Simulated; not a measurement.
# TlF: complex band structure, part 2 of 2

Wanted: the complex bands of TlF across its gap.

PBE DFT, plane waves, PAW files (the session's first sound run).

So far, gap on the k-mesh (eV): step 2 (the bulk crystal and its band edges) 2.65; step 3 (complex bands, plane (110), k-mesh 11×11×11) 2.29.

## Step 5: Complex bands, plane (111), k-mesh 8×8×8

Level of this step: PBE DFT, plane waves, PAW files; complex bands by layer matching along the plane's normal.

The same for the (111) plane, at (0, 0), (-0.5, -0.5) and (0.5, 0), to see how the decay depends on direction.

Input file input.yaml:

```yaml
crystal:
  lattice:
    - [3.9232011616, 0.0, 0.0]
    - [1.9616005808, 3.3975918701, 0.0]
    - [0.0, 2.2650612467, 3.2032803347]
  atoms:
    - { symbol: Tl, position: [0.0, 0.0, 0.0] }
    - { symbol: F, position: [0.5, 0.0, 0.5] }
kpoints:
  mp_grid: { grid: [8, 8, 8] }
scf:
  occupations: { method: fixed }
hamiltonian:
  xc: pbe
output:
  eigenvalues: true
  transmission:
    leads: [[0, 0]]
    kpoints: [[0.0, 0.0], [-0.5, -0.5], [0.5, 0.0]]
    e_range: [-1.0, 3.0]
    de: 0.08
```

Run with:

```
dft run input.yaml --threads 2 --pin off --max-ram 4096MiB --backend cpu --events-out ev --progress --plain --runs-dir out
```

Numbers of over 12 decimals in the logs are rounded to 6 here.

Output:

```text
[...]
Crystal: 2 atoms, lattice volume = 42.698 Å³
Basis set: ecut = 420 eV, 869 PW (Γ)
Bands: 14, of which v1, the nominal top of the filled ones, is band 10 counted from 1 (9 counted from 0)
Symmetry: 48 space group operations
[...]
k-points: 29 of 512
[...]
SCF iter   1: F=—  HF=-12253.108988 eV  |F-HF|=—  |Δ(HF+E_count)|=         —  Δρ=6.31e-4  dr2=1.39e-4  ethr=1.77e-3  ⟨swp⟩=4.0  Hψ=1848  notcnv=0  defer=42
[...]
SCF iter   6: F=-12253.108191 eV  HF=-12253.108191 eV  |F-HF|=1.53e-10  |Δ(HF+E_count)|=   3.99e-9  Δρ=2.20e-6  dr2=1.53e-9  ethr=5.00e-10  ⟨swp⟩=5.1  Hψ=1360  notcnv=0
SCF 1 converged in 6 iterations: F = -12253.108191 eV  dr2 = 1.53e-9
[...]
transmission: 5 of 15 steps passed
transmission: 10 of 15 steps passed
transmission: 15 of 15 steps passed
SCF converged after 6 iterations
Free energy (F): -12253.108191 eV
[...]
Internal energy: -12253.108191 eV  (E = F + TS)
E sigma→0 (E₀):  -12253.108191 eV
Fermi energy:    5.705514 eV
[...]
--- Band table (eV; the first three rows and the last of 29) ---
  k-point 0: bands = [... 6 lower, 0.7644, 3.1031, 3.1031, 3.1031, 15.6283, 15.6283, 15.6283, 17.9920]
  k-point 1: bands = [... 6 lower, 0.6906, 3.1414, 3.1414, 3.3792, 13.7540, 15.1190, 15.1190, 17.3869]
  k-point 2: bands = [... 6 lower, 0.5901, 3.2349, 3.2349, 4.0736, 11.0756, 14.1909, 14.1909, 17.1185]
  k-point 28: bands = [... 6 lower, 1.8791, 2.4301, 2.4301, 4.8489, 10.4876, 10.4876, 11.4488, 19.3919]
--- Transmission ---
  basis      : 121 plane waves across, 5 finite elements along
  points     : 3, as listed
[...]
crystal 0  : Tl1F1, at the sites [0, 0], period 3.2033 Å: whole cells are its period
[...]
channels       : 0.000000e0 a spin
[...]
slowest decay  : 0.1509 /Å at (0.0000, 0.0000)
```

Wall time 26 s (2 threads of Arm Neoverse N1, shared host); peak memory 0.34 GiB.

Numbers from this step:

```
free energy                                               : -12253.1082 eV
Fermi energy                                              : 5.706 eV
gap on the k-mesh                                         : 2.004 eV
level to which the leads are filled                       : 1.002 eV from the Fermi level
decay constant at the filling level, zone centre          : 0.1509 Å⁻¹
decay constant at the filling level, slowest listed point : 0.1509 Å⁻¹
```

K parallel (0, 0); values up to 1.5 1/Å, a degenerate pair printed once or twice; energies at which all values exceed this have no row. The Im kz of the slowest decaying states by energy, zero at the highest filled level on the SCF mesh:

```tsv
energy (eV)	decay 1 (Å⁻¹)	decay 2 (Å⁻¹)	decay 3 (Å⁻¹)	decay 4 (Å⁻¹)
-1.00	0.865	0.927	1.44	-
-0.84	0.883	0.938	1.45	-
-0.60	0.903	0.953	1.45	-
-0.36	0.917	0.969	1.46	-
-0.20	0.924	0.979	1.47	-
-0.04	0.929	0.989	1.47	-
0.20	0.0975	0.934	1.00	1.49
0.44	0.131	0.936	1.02	-
0.60	0.143	0.936	1.03	-
0.76	0.150	0.935	1.04	-
1.00	0.151	0.931	1.05	-
1.24	0.144	0.926	1.07	-
1.40	0.134	0.922	1.08	-
1.56	0.120	0.917	1.09	-
1.80	0.0856	0.908	1.10	-
2.04	0.899	1.12	-	-
2.20	0.891	1.13	-	-
2.36	0.883	1.14	1.50	-
2.60	0.871	1.15	1.48	-
2.84	0.857	1.17	1.46	-
3.00	0.847	1.18	1.45	-
```

K parallel (0, 0). The Re kz of states that move upwards, channel 1 by energy, zero at the highest filled level on the SCF mesh:

```tsv
energy (eV)	Re kz of states that move upwards, channel 1 (Å⁻¹)
-1.00	0.661
-0.92	0.681
-0.76	0.721
-0.68	0.741
-0.60	0.761
-0.44	0.801
-0.36	0.823
-0.28	0.845
-0.12	0.897
-0.04	0.934
0.12	-
0.20	-
0.28	-
0.44	-
0.52	-
0.60	-
0.76	-
0.84	-
0.92	-
1.08	-
1.16	-
1.24	-
1.40	-
1.48	-
1.56	-
1.72	-
1.80	-
1.88	-
2.04	-0.943
2.12	-0.912
2.28	-0.872
2.36	-0.856
2.44	-0.841
2.60	-0.814
2.68	-0.802
2.76	-0.790
2.92	-0.767
3.00	-0.756
```

K parallel (-0.5, -0.5); values up to 1.5 1/Å, a degenerate pair printed once or twice; energies at which all values exceed this have no row. Table of Im kz of the slowest decaying states by energy, zero at the highest filled level on the SCF mesh:

```tsv
energy (eV)	decay 1 (Å⁻¹)	decay 2 (Å⁻¹)	decay 3 (Å⁻¹)	decay 4 (Å⁻¹)
-1.0000	0.438	0.726	1.30	-
-0.7600	0.453	0.766	1.28	-
-0.5200	0.466	0.800	1.27	-
-0.2800	0.480	0.830	1.25	-
-0.0400	0.500	0.856	1.23	-
0.2800	0.220	0.546	0.886	1.20
0.5200	0.265	0.600	0.906	1.17
0.7600	0.277	0.666	0.923	1.14
1.0000	0.269	0.741	0.939	1.10
1.2400	0.248	0.821	0.953	1.06
1.4800	0.215	0.902	0.965	1.02
1.7200	0.164	0.977	0.978	0.980
1.9600	0.0666	0.939	0.986	1.05
2.2800	0.888	0.998	1.12	1.42
2.5200	0.852	1.01	1.17	1.40
2.7600	0.815	1.01	1.21	1.38
3.0000	0.648	0.907	1.02	1.24
```

K parallel (-0.5, -0.5). Table of Re kz of states that move upwards, channel 1 by energy, zero at the highest filled level on the SCF mesh:

```tsv
energy (eV)	Re kz of states that move upwards, channel 1 (Å⁻¹)
-1.00	-0.203
-0.84	-0.153
-0.60	-0.0703
-0.44	-0.00695
-0.20	0.110
-0.04	0.234
0.12	-
0.36	-
0.52	-
0.68	-
0.92	-
1.08	-
1.32	-
1.48	-
1.64	-
1.88	-
2.04	0.388
2.20	0.471
2.44	0.548
2.60	0.590
2.84	0.646
3.00	0.682
```

K parallel (0.5, 0); values up to 1.5 1/Å, a degenerate pair printed once or twice; energies at which all values exceed this have no row. Table of Im kz of the slowest decaying states by energy, zero at the highest filled level on the SCF mesh:

```tsv
energy (eV)	decay 1 (Å⁻¹)	decay 2 (Å⁻¹)	decay 3 (Å⁻¹)	decay 4 (Å⁻¹)
-1.00	0.438	0.726	1.30	-
-0.84	0.449	0.753	1.29	-
-0.60	0.462	0.789	1.27	-
-0.36	0.475	0.820	1.25	-
-0.20	0.486	0.839	1.24	-
-0.04	0.500	0.856	1.23	-
0.20	0.193	0.532	0.879	1.20
0.44	0.255	0.580	0.899	1.18
0.60	0.272	0.621	0.912	1.16
0.76	0.277	0.666	0.923	1.14
1.00	0.269	0.741	0.939	1.10
1.24	0.248	0.821	0.953	1.06
1.40	0.228	0.875	0.961	1.04
1.56	0.200	0.928	0.969	1.01
1.80	0.140	0.966	0.980	1.00
2.04	0.926	0.989	1.07	1.44
2.20	0.901	0.995	1.11	1.43
2.36	0.876	1.00	1.14	1.41
2.60	0.840	1.01	1.18	1.39
2.84	0.736	0.870	1.01	1.22
3.00	0.648	0.907	1.02	1.24
```

K parallel (0.5, 0). The Re kz of states that move upwards, channel 1 by energy, zero at the highest filled level on the SCF mesh:

```tsv
energy (eV)	Re kz of states that move upwards, channel 1 (Å⁻¹)
-1.00	-0.203
-0.84	-0.153
-0.76	-0.127
-0.60	-0.0703
-0.44	-0.00695
-0.28	0.0669
-0.20	0.110
-0.04	0.234
0.12	-
0.28	-
0.36	-
0.52	-
0.68	-
0.76	-
0.92	-
1.08	-
1.24	-
1.32	-
1.48	-
1.64	-
1.72	-
1.88	-
2.04	0.388
2.20	0.471
2.28	0.500
2.44	0.548
2.60	0.590
2.76	0.628
2.84	0.646
3.00	0.682
```

At the listed wavevectors the last open channel is at -0.04 eV and the next at +2.04 eV on the grid. At +1.00 eV, the grid energy nearest the filling level (the middle of the gap on the SCF mesh), the slowest state at the listed wavevectors decays with κ = 0.151 Å⁻¹, its amplitude falling by e over 6.6 Å; the first such run, plane (110), gave 0.171 Å⁻¹.

## Step 6: Complex bands, plane (001), k-mesh 8×8×8

The same for the (001) plane, at (0, 0), (-0.5, 0) and (0.5, 0) (two of them one point), to see how the decay depends on direction.

input.yaml, the sections that differ from step 5:

```yaml
crystal:
  lattice:
    - [3.9232011616, 0.0, 0.0]
    - [0.0, 3.9232011616, 0.0]
    - [1.9616005808, 1.9616005808, 2.7741221453]
  atoms:
    - { symbol: Tl, position: [0.0, 0.0, 0.0] }
    - { symbol: F, position: [0.5, 0.5, 0.0] }
output:
  eigenvalues: true
  transmission:
    leads: [[0, 0]]
    kpoints: [[0.0, 0.0], [-0.5, 0.0], [0.5, 0.0]]
    e_range: [-1.0, 3.0]
    de: 0.08
# kpoints, scf, hamiltonian: as in step 5
```

Output:

```text
[...]
Crystal: 2 atoms, lattice volume = 42.698 Å³
Basis set: ecut = 420 eV, 869 PW (Γ)
Bands: 14, of which v1, the nominal top of the filled ones, is band 10 counted from 1 (9 counted from 0)
Symmetry: 48 space group operations
[...]
k-points: 29 of 512
[...]
k-point 28: bands = [... 6 lower, 1.8790, 2.4301, 2.4301, 4.8489, 10.4876, 10.4876, 11.4488, 19.3919]
--- Transmission ---
  basis      : 137 plane waves across, 4 finite elements along
  points     : 3, as listed
[...]
crystal 0  : Tl1F1, at the sites [0, 0], period 2.7741 Å: whole cells are its period
[...]
channels       : 0.000000e0 a spin
[...]
slowest decay  : 0.2048 /Å at (-0.5000, 0.0000)
[key lines of the parts left out:]
SCF converged after 6 iterations
Free energy (F): -12253.108191 eV
Fermi energy:    5.705508 eV
```

Elapsed: 19 s, on 2 threads; peak memory 0.36 GiB.

K parallel (0, 0); values up to 1.5 1/Å, a degenerate pair printed once or twice; energies at which all values exceed this have no row. Im kz of the slowest decaying states against energy, zero at the highest filled level on the SCF mesh:

```tsv
energy (eV)	decay 1 (Å⁻¹)	decay 2 (Å⁻¹)	decay 3 (Å⁻¹)
-1.00	0.205	0.957	1.29
-0.84	0.238	0.967	1.29
-0.76	0.252	0.972	1.29
-0.60	0.275	0.980	1.29
-0.44	0.296	0.987	1.29
-0.28	0.313	0.993	1.29
-0.20	0.320	0.996	1.30
-0.04	0.334	1.00	1.30
0.12	0.346	1.00	1.30
0.28	0.356	1.01	1.30
0.36	0.361	1.01	1.30
0.52	0.369	1.01	1.30
0.68	0.376	1.01	1.30
0.76	0.379	1.01	1.30
0.92	0.384	1.02	1.30
1.08	0.389	1.02	1.30
1.24	0.392	1.02	1.30
1.32	0.393	1.02	1.29
1.48	0.395	1.01	1.29
1.64	0.396	1.01	1.29
1.72	0.397	1.01	1.29
1.88	0.396	1.01	1.29
2.04	0.395	1.01	1.29
2.20	0.393	1.01	1.29
2.28	0.391	1.01	1.29
2.44	0.387	1.00	1.29
2.60	0.382	0.999	1.29
2.76	0.376	0.995	1.29
2.84	0.372	0.993	1.29
3.00	0.363	0.989	1.28
```

At the listed wavevectors the last open channel is at -0.04 eV and the next at +2.04 eV on the grid. At +1.00 eV, the grid energy nearest the filling level (the middle of the gap on the SCF mesh), the slowest state at the listed wavevectors decays with κ = 0.205 Å⁻¹, its amplitude falling by e over 4.9 Å; the first such run, plane (110), gave 0.171 Å⁻¹.

## Step 7: The same cell, other settings

This step: PBE DFT, plane waves, PAW files; complex bands by layer matching along the plane's normal; changed: output.transmission.e_range = [1, -1], scf.max_iter = 100.

This run repeats an earlier one, its twin (the complex run, plane (110)), with two settings changed (output.transmission.e_range, scf.max_iter; files written aside). The setting was drawn as a possible misstep, on purpose. Where the input is shown as a difference, that is against the step before, not the twin.

Input file input.yaml:

```yaml
crystal:
  lattice:
    - [3.9232011616, 0.0, 0.0]
    - [0.0, 5.5482442906, 0.0]
    - [1.9616005808, 2.7741221453, 1.9616005808]
  atoms:
    - { symbol: Tl, position: [0.0, 0.0, 0.0] }
    - { symbol: F, position: [0.0, 0.5, 0.0] }
kpoints:
  mp_grid: { grid: [11, 11, 11] }
scf:
  occupations: { method: fixed }
  max_iter: 100
hamiltonian:
  xc: pbe
output:
  eigenvalues: true
  transmission:
    leads: [[0, 0]]
    kpoints: [[0.0, 0.0], [0.0, -0.5], [-0.5, -0.5]]
    e_range: [1, -1]
    de: 0.07
```

Output:

```text
Error: invalid value for `output.transmission.e_range`: [1, -1] eV must be finite with min < max
```

Wall time 0.09 s (2 threads); peak memory 0.07 GiB.

The program refused the input before any cycle.

The program's message: “Error: invalid value for `output.transmission.e_range`: [1, -1] eV must be finite with min < max”

The change that led to it: output.transmission.e_range = [1, -1].

## Step 8: A check of the settings

This step: PBE DFT, plane waves, PAW files; complex bands by layer matching along the plane's normal; changed: output.transmission.temperature = 0.5, scf.max_iter = 80.

This run repeats an earlier one, its twin (the complex run, plane (110)), with two settings changed (scf.max_iter, output.transmission.temperature; files written aside). The setting was drawn as a possible misstep, on purpose. Where the input is shown as a difference, that is against the step before, not the twin.

Edit input.yaml of step 7 so:

```diff
@@ -12,3 +12,3 @@
   occupations: { method: fixed }
-  max_iter: 100
+  max_iter: 80
 hamiltonian:
@@ -20,3 +20,4 @@
     kpoints: [[0.0, 0.0], [0.0, -0.5], [-0.5, -0.5]]
-    e_range: [1, -1]
+    e_range: [-1.0, 3.0]
     de: 0.07
+    temperature: 0.5
```

Output:

```text
Error: invalid value for `output.transmission.temperature`: must be finite and ≥ 1.2; got 0.5 K
```

It took 0.11 s on 2 threads; peak memory 0.07 GiB.

The input was rejected at the start.

The program's message: “Error: invalid value for `output.transmission.temperature`: must be finite and ≥ 1.2; got 0.5 K”

The change that led to it: output.transmission.temperature = 0.5.

## Step 9: Results

```json
{"band gap": "2.00 eV", "least decay constant at mid-gap, normal to (110)": "0.171 Å⁻¹", "least decay constant at mid-gap, normal to (111)": "0.151 Å⁻¹", "least decay constant at mid-gap, normal to (001)": "0.205 Å⁻¹", "least decay constant on a mesh, normal to (110)": "0.174 Å⁻¹"}
```

With PBE, the slowest decay at the wavevectors tried is κ = 0.151 Å⁻¹, normal to (111). Through such a film the transmission near mid-gap falls as exp(−2κd), a factor of ten every 7.6 Å. The decay depends on direction: 1.4 times faster normal to (001). A free electron under a barrier of half the gap would need a mass of 0.087 mₑ to decay at this rate. A semilocal functional narrows gaps, while spin-orbit coupling, left out here, narrows them in compounds of heavy elements, so the error in κ can go either way.

[Logs are printed without paths, hosts, clocks, repeated set-up lines and the standing remarks that a program may print on its own settings, such as how far it seeks lower states.]

[Hosts, paths, dates, database ids (printed as entryN), source tags and the programs' standing remarks are cut or masked in the printed files.]
